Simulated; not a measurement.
## Rb2CoAgF6 (Fm-3m): G0W0 levels on several kinds of atomic data

How far do the atomic datasets move the G0W0 levels of Rb2CoAgF6 (Fm-3m)?

Calculated with an electronic-structure code; G0W0 on PBE, plane waves, several kinds of atomic data.

In doubt: one-shot GW on d or f shells is unsure, so the values of those runs are not to be relied on.

### 1. The starting structure

Symmetry: Fm-3m, No. 225, cubic system. The conventional cell has a = 8.604 Å, b = 8.604 Å, c = 8.604 Å, α = 90.00°, β = 90.00°, γ = 90.00°. Rb has 12 F at 3.05 Å nearest. Nearest to Co lie 6 F at 1.90 Å. Nearest to Ag lie 6 F at 2.41 Å. F has 1 Co at 1.90 Å and 1 Ag at 2.41 Å and 4 Rb at 3.05 Å nearest. Farther neighbours and most contacts between anions are not listed.

The cell and positions are those that the Materials Project relaxed with its own functionals (PBE, PBE+U or r2SCAN), kept fixed.

### 2. PAW set soft_1 data

G0W0 replaces the xc potential by the self-energy, built once from these orbitals. Only a window of levels is corrected, while the sums run over the empty bands that the input names. This step takes PAW set soft_1 files.

This step: G0W0 on PBE, plane waves, PAW; PAW set soft_1.

Contents of input.yaml:

```yaml
crystal:
  lattice:
    - [0.0, 4.3018226235, 4.3018226235]
    - [4.3018226235, 0.0, 4.3018226235]
    - [4.3018226235, 4.3018226235, 0.0]
  atoms:
    - { symbol: Rb, position: [0.25, 0.25, 0.25] }
    - { symbol: Rb, position: [0.75, 0.75, 0.75] }
    - { symbol: Co, position: [0.0, 0.0, 0.0] }
    - { symbol: Ag, position: [0.5, 0.5, 0.5] }
    - { symbol: F, position: [0.220346, 0.220346, 0.779654] }
    - { symbol: F, position: [0.220346, 0.779654, 0.779654] }
    - { symbol: F, position: [0.779654, 0.779654, 0.220346] }
    - { symbol: F, position: [0.220346, 0.779654, 0.220346] }
    - { symbol: F, position: [0.779654, 0.220346, 0.779654] }
    - { symbol: F, position: [0.779654, 0.220346, 0.220346] }
kpoints:
  mp_grid: { grid: [2, 2, 2] }
hamiltonian:
  xc: pbe
  pseudopotentials: { kind: paw, paw: { folder: soft_1 } }
scf:
  occupations: { method: fixed }
gw:
  n_empty_bands: 664
  ecut_chi: 150.0
  qp_bands: [v6, c3]
  qp_kpoints: [[0, 0, 0]]
  screening: { model: contour_deformation }
```

On the command line:

```console
> dft run input.yaml --threads 2 --pin off --max-ram 92160MiB --backend cuda --events-out ev --progress --plain --runs-dir out --devices 1 --max-vram 13GiB
```

Numbers of over 12 decimals in the logs are rounded to 6 here.

The program printed:

```text
GPUs: using 1 of 1 available (devices: 1).
Engine: dft, x86_64-unknown-linux-gnu
Pseudopotentials: kind: paw
Pseudopotential: Rb, paw, valence charge 9, recommended cutoff 420 eV (normal), soft_1/Rb.paw
Pseudopotential: Co, paw, valence charge 17, recommended cutoff 420 eV (normal), soft_1/Co.paw
Pseudopotential: Ag, paw, valence charge 19, recommended cutoff 420 eV (normal), soft_1/Ag.paw
Pseudopotential: F, paw, valence charge 7, recommended cutoff 420 eV (normal), soft_1/F.paw
Functional definition: PBE
  parameter kappa = 0.804
  parameter beta = 0.066725
  exchange = pbe_x(kappa = kappa, mu = beta*pi^2/3)
  correlation = pbe_c(beta = beta)
device memory: the entry about to start is reckoned to put 2.7 GiB on a device that reports 51.2 GiB free (of which the cap on the GPU budget leaves the run 13.0 GiB)
GPU FFT provider: cuFFT
GPU libraries: cuBLAS 13.8.2, cuFFT 12.4.0, cuSOLVER 12.3.4
Crystal: 10 atoms, lattice volume = 159.216 Å³
Basis set: ecut = 420 eV, 3119 PW (Γ)
Bands: 58, of which v1, the nominal top of the filled ones, is band 48 counted from 1 (47 counted from 0)
Symmetry: 48 space group operations
Space group: Fm-3m (ITA 225), of the structure as read, at distance tolerance 5.4e-5 Å
k-points: 3 of 8
Non-local potential: Rb, projectors of the file, l = 0: 3, l = 1: 2, l = 2: 2
Non-local potential: Co, projectors of the file, l = 0: 3, l = 1: 2, l = 2: 3, l = 3: 1
Non-local potential: Ag, projectors of the file, l = 0: 3, l = 1: 2, l = 2: 2, l = 3: 1
Non-local potential: F, projectors of the file, l = 0: 2, l = 1: 2, l = 2: 1
PAW form: soft (Blöchl's): semilocal exchange-correlation on the pseudo side does not see the compensation charge
PAW one-centre angular grid: Rb, 110 points (default); XC on 64 Gauss nodes
PAW one-centre angular grid: Co, 590 points (default); XC on 64 Gauss nodes
PAW one-centre angular grid: Ag, 590 points (default); XC on 64 Gauss nodes
PAW one-centre angular grid: F, 110 points (default); XC on 64 Gauss nodes
Initial density: superposition of atomic densities (chi_scale 0.1, normalization cell, long waves kept (reshape's long-wave potential 0.02 eV rms))
Initial wavefunctions: pseudopotential atomic-orbital guess
GPU buffer pool allocated for 91125 grid points (all kernels)
GPU transforms: local potential and band sums: pruned to the plane-wave sphere, on 45×45×45
Functional: x = pbe(κ = 0.804, μ = 0.219515), c = pbe(β = 0.066725)
SCF iter   1: F=—  HF=-24130.867807 eV  |F-HF|=—  |Δ(HF+E_count)|=         —  Δρ=3.54e-1  dr2=1.62e2  ethr=3.10e-3  ⟨swp⟩=5.0  Hψ=548  notcnv=0  defer=24
preconditioner: auto → Resta (q_TF=auto, 2.508 Å⁻¹)  ε∞=4.9  [insulator: Δε(μ)=0.181 eV  Ē_g=12.951 eV  n_scr=50 (ndim 8)  ℏωp=25.7 eV  f_vac=0.025  ε∞_Penn≈4.9]
SCF iter   2: F=—  HF=-24151.567013 eV  |F-HF|=—  |Δ(HF+E_count)|=    2.07e1  Δρ=6.10e-1  dr2=5.75e2  ethr=3.10e-3  ⟨swp⟩=5.3  Hψ=536  notcnv=0  defer=22  recentre
SCF iter   3: F=—  HF=-24107.921275 eV  |F-HF|=—  |Δ(HF+E_count)|=    4.36e1  Δρ=8.46e-2  dr2=1.00e1  ethr=3.10e-3  ⟨swp⟩=3.0  Hψ=509  notcnv=0  defer=21
SCF iter   4: F=—  HF=-24106.346589 eV  |F-HF|=—  |Δ(HF+E_count)|=    1.57e0  Δρ=3.67e-2  dr2=1.66e0  ethr=3.10e-3  ⟨swp⟩=2.0  Hψ=231  notcnv=0  defer=24
SCF iter   5: F=—  HF=-24106.062383 eV  |F-HF|=—  |Δ(HF+E_count)|=   2.84e-1  Δρ=2.02e-2  dr2=4.44e-1  ethr=1.73e-3  ⟨swp⟩=2.0  Hψ=303  notcnv=0  defer=24
SCF iter   6: F=—  HF=-24106.048776 eV  |F-HF|=—  |Δ(HF+E_count)|=   1.36e-2  Δρ=8.38e-3  dr2=1.01e-1  ethr=4.62e-4  ⟨swp⟩=2.0  Hψ=216  notcnv=0  defer=24
SCF iter   7: F=—  HF=-24106.043858 eV  |F-HF|=—  |Δ(HF+E_count)|=   4.92e-3  Δρ=2.81e-3  dr2=1.66e-2  ethr=1.05e-4  ⟨swp⟩=2.0  Hψ=182  notcnv=0  defer=24
SCF iter   8: F=—  HF=-24106.042316 eV  |F-HF|=—  |Δ(HF+E_count)|=   1.54e-3  Δρ=1.08e-3  dr2=2.01e-3  ethr=1.73e-5  ⟨swp⟩=2.0  Hψ=181  notcnv=0  defer=24
SCF iter   9: F=—  HF=-24106.041722 eV  |F-HF|=—  |Δ(HF+E_count)|=   5.94e-4  Δρ=5.41e-4  dr2=3.27e-4  ethr=2.09e-6  ⟨swp⟩=2.0  Hψ=261  notcnv=0  defer=24
SCF iter  10: F=—  HF=-24106.041627 eV  |F-HF|=—  |Δ(HF+E_count)|=   9.44e-5  Δρ=2.66e-4  dr2=9.63e-5  ethr=3.40e-7  ⟨swp⟩=2.0  Hψ=316  notcnv=0  defer=16
SCF iter  11: F=—  HF=-24106.041622 eV  |F-HF|=—  |Δ(HF+E_count)|=   5.50e-6  Δρ=1.11e-4  dr2=1.51e-5  ethr=1.00e-7  ⟨swp⟩=2.0  Hψ=225  notcnv=0  defer=10
SCF iter  12: F=—  HF=-24106.041624 eV  |F-HF|=—  |Δ(HF+E_count)|=   2.14e-6  Δρ=5.55e-5  dr2=3.53e-6  ethr=1.57e-8  ⟨swp⟩=2.0  Hψ=244  notcnv=0  defer=10
SCF iter  13: F=—  HF=-24106.041624 eV  |F-HF|=—  |Δ(HF+E_count)|=   1.59e-7  Δρ=1.40e-5  dr2=2.64e-7  ethr=3.68e-9  ⟨swp⟩=2.0  Hψ=240  notcnv=0  defer=11
SCF iter  14: F=-24106.041624 eV  HF=-24106.041624 eV  |F-HF|=3.03e-9  |Δ(HF+E_count)|=   7.98e-8  Δρ=2.45e-6  dr2=8.46e-9  ethr=1.04e-10  ⟨swp⟩=10.3  Hψ=607  notcnv=0
SCF 1 converged in 14 iterations: F = -24106.041624 eV  dr2 = 8.46e-9
[...]
device memory: the entry about to start is reckoned to put 3.4 GiB on a device that reports 51.2 GiB free (of which the cap on the GPU budget leaves the run 13.0 GiB)
NSCF: frozen V_eff on 3 k-points
[...]
device memory: the entry about to start is reckoned to put 4.0 GiB on a device that reports 51.2 GiB free (of which the cap on the GPU budget leaves the run 13.0 GiB)
NSCF: frozen V_eff on 3 k-points
G₀W₀ screening: q 1/3
[... further progress lines ...]
device memory: the entry about to start is reckoned to put 1.2 GiB on a device that reports 56.7 GiB free (of which the cap on the GPU budget leaves the run 13.0 GiB)
NSCF: frozen V_eff on 1 k-points
device memory: the entry about to start is reckoned to put 1.2 GiB on a device that reports 56.7 GiB free (of which the cap on the GPU budget leaves the run 13.0 GiB)
NSCF: frozen V_eff on 1 k-points
SCF converged after 14 iterations
Free energy (F): -24106.041624 eV
Harris-Foulkes:  -24106.041624 eV  (|F-HF|=3.03e-9)
Internal energy: -24106.041624 eV  (E = F + TS)
E sigma→0 (E₀):  -24106.041624 eV
Fermi energy:    5.563018 eV
--- Per-component energies (eV) ---
  E_band       = -1129.693593
  E_kinetic    = 2303.479517
  E_local      = -12587.443969  (includes V_loc(G=0)·N_el)
  E_nonlocal   = 1366.180661
  E_hartree    = 5262.340224
  E_xc         = -959.029326
  E_vxc        = -1167.430552  (∫ρ·V_xc dr)
  E_paw        = -12000.646104  (= ΣΔE_a)
  E_vpaw       = -1569.162536  (= ΣTr[D̂ρ^β])
  E_aug_tail   = 0.004491  (compensation charges beyond the density's cutoff)
  E_ewald      = -7490.927116
  E_smearing   = -0.000000  (= −TS)
  E_closure    = -0.000000  (closes the sum)
  Σ components = -24106.041624   (vs F -24106.041624, Δ=0.00e0)
--- Band table (eV) ---
  k-point 0: bands = [... 44 lower, 4.1861, 5.5630, 5.5630, 5.5630, 7.4318, 7.4318, 8.5140, 12.5523, ... 6 higher]
  k-point 1: bands = [... 44 lower, 4.7371, 5.4752, 5.5152, 5.5152, 7.0064, 7.0064, 9.7275, 11.8955, ... 6 higher]
  k-point 2: bands = [... 44 lower, 4.3494, 5.5198, 5.5548, 5.5548, 6.5021, 7.4335, 10.4134, 11.9846, ... 6 higher]
--- G₀W₀: contour deformation, 7 samples at zero and on the imaginary axis and 1 off it, 8 q-points, 664 empty bands' worth ---
  eigenvalues of the whole cell's RPA ε∞ on this k-mesh (on a slab, of 1 + 4πα/V) = 4.0579, 4.0579, 4.0579; static W/v taken at q = 0 is 0.246430
  `?` marks the rows in doubt; gw_qp.tsv's column doubts and the gw_qp event give each row's grounds
    ik  band        ε_KS         Σx   Σc(E_QP)       V_xc       Z   E_QP_lin       E_QP  E_QP is
     0    43      3.7040   -35.2423     6.2766   -28.1722  0.5893     2.8382     2.9105  root ?
     0    44      4.1861   -34.8701     4.6103   -29.6790  0.5898     3.6069     3.6054  root ?
     0    45      4.1861   -34.8701     4.6103   -29.6790  0.5898     3.6069     3.6054  root ?
     0    46      5.5630   -41.9496     8.7211   -32.8610  0.5875     5.1839     5.1956  root ?
     0    47      5.5630   -41.9496     8.7211   -32.8610  0.5875     5.1839     5.1956  root ?
     0    48      5.5630   -41.9496     8.7211   -32.8610  0.5875     5.1839     5.1956  root ?
     0    49      7.4318   -25.4265    -6.3315   -32.8875  0.5936     8.7146     8.5613  root ?
     0    50      7.4318   -25.4265    -6.3315   -32.8875  0.5936     8.7146     8.5613  root ?
     0    51      8.5140    -7.7887    -4.3563   -12.7086  0.7549     9.0952     9.0777  root
```

Elapsed: 7.7 s, on 1 × NVIDIA H100 80GB HBM3 (shared by 6 runs) with 2 threads of AMD EPYC 7R13 (Zen 3), shared host; peak memory 1.4 GiB; 8.8 s of CPU time.

The column dr2 measures how far the density is from self-consistency, as an energy; F and HF (Harris–Foulkes) agree once it is small.

Numbers from this step:

```
bands summed                                 : 712
RPA ε∞ on this mesh (eigenvalues)            : 4.058, 4.058, 4.058
plane waves in the screening matrix          : 645
q-points in the mesh                         : 8
least direct G0W0 gap on the computed points : 3.366 eV
```

### 3. Hard PAW data

This step: G0W0 on PBE, plane waves, PAW.

input.yaml: that of step 2 with these lines changed.

```diff
@@ -20,3 +20,3 @@
   xc: pbe
-  pseudopotentials: { kind: paw, paw: { folder: soft_1 } }
+  pseudopotentials: { kind: paw, source: dft }
 scf:
```

The program printed:

```text
GPUs: using 1 of 1 available (devices: 1).
[...]
GPU FFT provider: cuFFT
GPU libraries: cuBLAS 13.8.2, cuFFT 12.4.0, cuSOLVER 12.3.4
Crystal: 10 atoms, lattice volume = 159.216 Å³
Basis set: ecut = 1050 eV, 12339 PW (Γ)
Bands: 58, of which v1, the nominal top of the filled ones, is band 48 counted from 1 (47 counted from 0)
[... 1 set-up line left out ...]
[...]
k-points: 3 of 8
[...]
GPU buffer pool allocated for 373248 grid points (all kernels)
[...]
SCF iter   1: F=—  HF=-24158.356201 eV  |F-HF|=—  |Δ(HF+E_count)|=         —  Δρ=3.28e-1  dr2=1.50e2  ethr=3.10e-3  ⟨swp⟩=5.7  Hψ=619  notcnv=0  defer=22
[...]
SCF iter  13: F=-24134.509709 eV  HF=-24134.509709 eV  |F-HF|=3.24e-9  |Δ(HF+E_count)|=   8.72e-8  Δρ=2.89e-6  dr2=9.91e-9  ethr=1.04e-10  ⟨swp⟩=17.3  Hψ=972  notcnv=0
SCF 1 converged in 13 iterations: F = -24134.509709 eV  dr2 = 9.91e-9
[...]
NSCF: frozen V_eff on 3 k-points
[...]
G₀W₀ screening: q 1/3
[... further progress lines ...]
[...]
SCF converged after 13 iterations
Free energy (F): -24134.509709 eV
[...]
Internal energy: -24134.509709 eV  (E = F + TS)
E sigma→0 (E₀):  -24134.509709 eV
Fermi energy:    5.758856 eV
[...]
--- Band table (eV) ---
  k-point 0: bands = [... 44 lower, 4.3806, 5.7589, 5.7589, 5.7589, 7.6294, 7.6294, 8.7098, 12.7474, ... 6 higher]
  k-point 1: bands = [... 44 lower, 4.9305, 5.6708, 5.7110, 5.7110, 7.2045, 7.2045, 9.9237, 12.0927, ... 6 higher]
  k-point 2: bands = [... 44 lower, 4.5429, 5.7156, 5.7506, 5.7506, 6.7012, 7.6310, 10.6100, 12.1811, ... 6 higher]
[...]
bands read: the sum over 712 bands ends inside a degenerate multiplet in 1 slot, whose members it reads at an even weight; the widest, k=1: bands 712 to 713 (counted from 1) at 1/2 each
[...]
0    43      3.8981   -35.2291     6.2256   -28.1590  0.5900     2.9719     3.0534  root ?
     0    44      4.3806   -34.8514     4.5408   -29.6559  0.5908     3.7341     3.7259  root ?
     0    45      4.3806   -34.8514     4.5408   -29.6559  0.5908     3.7341     3.7259  root ?
     0    46      5.7589   -41.9465     8.6589   -32.8499  0.5882     5.3040     5.3211  root ?
     0    47      5.7589   -41.9465     8.6589   -32.8499  0.5882     5.3040     5.3211  root ?
     0    48      5.7589   -41.9465     8.6589   -32.8499  0.5882     5.3040     5.3211  root ?
     0    49      7.6294   -25.4241    -6.3751   -32.8699  0.5939     8.8317     8.7000  root ?
     0    50      7.6294   -25.4241    -6.3751   -32.8699  0.5939     8.8317     8.7000  root ?
     0    51      8.7098    -7.7502    -4.3647   -12.6616  0.7555     9.2727     9.2564  root
```

Wall time 20 s (1 × NVIDIA H100 80GB HBM3 (shared by 6 runs) with 2 threads); peak memory 2.2 GiB.

This step gave:

* bands summed: 712
* RPA ε∞ on this mesh (eigenvalues): 4.049, 4.049, 4.049
* plane waves in the screening matrix: 645
* q-points in the mesh: 8
* least direct G0W0 gap on the computed points: 3.379 eV

### 4. Norm-conserving data

This step: G0W0 on PBE, plane waves, norm-conserving pseudopotentials.

input.yaml: that of step 3 with these lines changed.

```diff
@@ -20,3 +20,3 @@
   xc: pbe
-  pseudopotentials: { kind: paw, source: dft }
+  pseudopotentials: { kind: nc }
 scf:
```

The program printed:

```text
GPUs: using 1 of 1 available (devices: 1).
[...]
GPU FFT provider: cuFFT
GPU libraries: cuBLAS 13.8.2, cuFFT 12.4.0, cuSOLVER 12.3.4
Crystal: 10 atoms, lattice volume = 159.216 Å³
Basis set: ecut = 1320 eV, 17261 PW (Γ)
Bands: 58, of which v1, the nominal top of the filled ones, is band 48 counted from 1 (47 counted from 0)
[... 1 set-up line left out ...]
[...]
k-points: 3 of 8
[...]
0    47      5.7487   -41.9642     8.7265   -32.8721  0.5766     5.3695     5.3832  root ?
     0    48      5.7487   -41.9642     8.7265   -32.8721  0.5766     5.3695     5.3832  root ?
     0    49      7.4296   -25.5576    -6.2931   -32.9061  0.5814     8.5999     8.4849  root ?
     0    50      7.4296   -25.5576    -6.2931   -32.9061  0.5814     8.5999     8.4849  root ?
     0    51      8.5885    -7.7513    -4.3880   -12.6715  0.7494     9.1368     9.1207  root
[key lines of the parts left out:]
SCF converged after 13 iterations
Free energy (F): -13954.293823 eV
Fermi energy:    5.748747 eV
```

It took 22 s on 1 × NVIDIA H100 80GB HBM3 (shared by 6 runs) with 2 threads; peak memory 2.3 GiB.

Numbers from this step:

```yaml
bands_summed: 712
rpa_eps_infinity_on_this_mesh_eigenvalues: 4.182, 4.182, 4.182
plane_waves_in_the_screening_matrix: 645
least_direct_g0w0_gap_on_the_computed_points: 3.102 eV
```

### 5. All-electron data

This step: G0W0 on PBE, plane waves, all-electron datasets made for the crystal.

input.yaml: that of step 4 with these lines changed.

```diff
@@ -20,3 +20,3 @@
   xc: pbe
-  pseudopotentials: { kind: nc }
+  pseudopotentials: { kind: all_electron }
 scf:
```

The program printed:

```text
GPUs: using 1 of 1 available (devices: 1).
[...]
GPU FFT provider: cuFFT
GPU libraries: cuBLAS 13.8.2, cuFFT 12.4.0, cuSOLVER 12.3.4
Crystal: 10 atoms, lattice volume = 159.216 Å³
Basis set: ecut = 2805 eV, 53977 PW (Γ), exchange–correlation on 216×216×216 points (8 copies of the dense FFT grid, shifted against one another)
Bands: 122, of which v1, the nominal top of the filled ones, is band 101 counted from 1 (100 counted from 0)
[...]
0   100      7.9507   -41.9319     8.6542   -32.8534  0.5884     7.5101     7.5264  root ?
     0   101      7.9507   -41.9319     8.6542   -32.8534  0.5884     7.5101     7.5264  root ?
     0   102      9.8247   -25.4178    -6.3649   -32.8807  0.5990    11.0505    10.9227  root ?
     0   103      9.8247   -25.4178    -6.3649   -32.8807  0.5990    11.0505    10.9227  root ?
     0   104     10.9025    -7.7556    -4.3647   -12.6700  0.7564    11.4695    11.4522  root
[key lines of the parts left out:]
SCF converged after 14 iterations
Free energy (F): -361136.156167 eV
Fermi energy:    7.950699 eV
```

Wall time 49 s (1 × NVIDIA H100 80GB HBM3 (shared by 6 runs) with 2 threads); peak memory 5.7 GiB.

This step gave:

```
bands summed                                 : 765
RPA ε∞ on this mesh (eigenvalues)            : 4.051, 4.051, 4.051
plane waves in the screening matrix          : 645
least direct G0W0 gap on the computed points : 3.396 eV
```

### 6. The levels at Γ

PBE levels at Γ, in eV from the top filled level at Γ, which need not be the valence top:

```tsv
band	PAW set soft_1	hard PAW	norm-conserving	all-electron
v6	-1.859	-1.861	-1.983	-1.856
v5	-1.377	-1.378	-1.519	-1.374
v4	-1.377	-1.378	-1.519	-1.374
v3	0.000	0.000	0.000	0.000
v2	0.000	0.000	0.000	0.000
v1	0.000	0.000	0.000	0.000
c1	1.869	1.871	1.681	1.874
c2	1.869	1.871	1.681	1.874
c3	2.951	2.951	2.840	2.952
```

G0W0 levels at Γ, in eV from the top filled level at Γ, which need not be the valence top:

```tsv
band	PAW set soft_1	hard PAW	norm-conserving	all-electron
v6	-2.285	-2.268	-2.467	-2.256
v5	-1.590	-1.595	-1.789	-1.632
v4	-1.590	-1.595	-1.789	-1.632
v3	0.000	0.000	0.000	0.000
v2	0.000	0.000	0.000	0.000
v1	0.000	0.000	0.000	0.000
c1	3.366	3.379	3.102	3.396
c2	3.366	3.379	3.102	3.396
c3	3.882	3.935	3.737	3.926
```

Times are wall times on 1 × NVIDIA H100 80GB HBM3 (shared by 6 runs) with 2 threads of AMD EPYC 7R13 (Zen 3), shared host, good to a factor of about two.

```tsv
data	cutoff (eV)	plane waves	electrons	time	host memory (GiB)
PAW set soft_1	420	3119	96.0	7.7 s	1.4
hard PAW	1050	12339	96.0	20 s	2.2
norm-conserving	1320	17261	96.0	22 s	2.3
all-electron	2805	53977	202.0	49 s	5.7
```

### 7. Outcome

```yaml
paw_set_soft_1: direct gap at Γ 3.37 eV (start 1.87 eV)
hard_paw: direct gap at Γ 3.38 eV (start 1.87 eV)
norm_conserving: direct gap at Γ 3.10 eV (start 1.68 eV)
all_electron: direct gap at Γ 3.40 eV (start 1.87 eV)
settings: 2×2×2 mesh, 664 empty bands, screening to 150 eV
```

Against the all-electron run, the direct G0W0 gap at Γ differs by −0.03 eV (PAW set soft_1), −0.02 eV (hard PAW) and −0.29 eV (norm-conserving), and the starting gap by −0.01, −0.003 and −0.19 eV. The largest difference in any level is −0.29 eV, for c1 on norm-conserving data. All runs share mesh, empty bands and screening cutoff, which are modest; harder data converge more slowly in bands, so part of the differences is basis error. The runs have no spin polarisation. For a closed low-spin shell that is the natural state; where a d or f shell is open it is a constraint, and the gap is then not the crystal's own. A d shell, filled or nearly so, lies near the gap. One-shot GW converges very slowly in bands there, not always from below, and on a semilocal start the gap tends to come out low; starts rich in exact exchange can overshoot instead. With d states at the gap, one-shot GW leans hard on its start. The many-body steps are scalar-relativistic: spin-orbit coupling is not in them.

[Paths, hosts, dates, memory and timing lines, banners, echoed tables and standing remarks are left out of the program output.]

[Logs are printed without paths, hosts, clocks, repeated set-up lines and the standing remarks that a program may print on its own settings, such as how far it seeks lower states.]

[Runs of the session that timed out or met a known fault of the program may be left out.]

[Cells called generated may have been cut or substituted from an entry of the Crystallography Open Database or the Materials Project.]

[Hosts, paths, dates, database ids (printed as entryN), source tags and the programs' standing remarks are cut or masked in the printed files.]
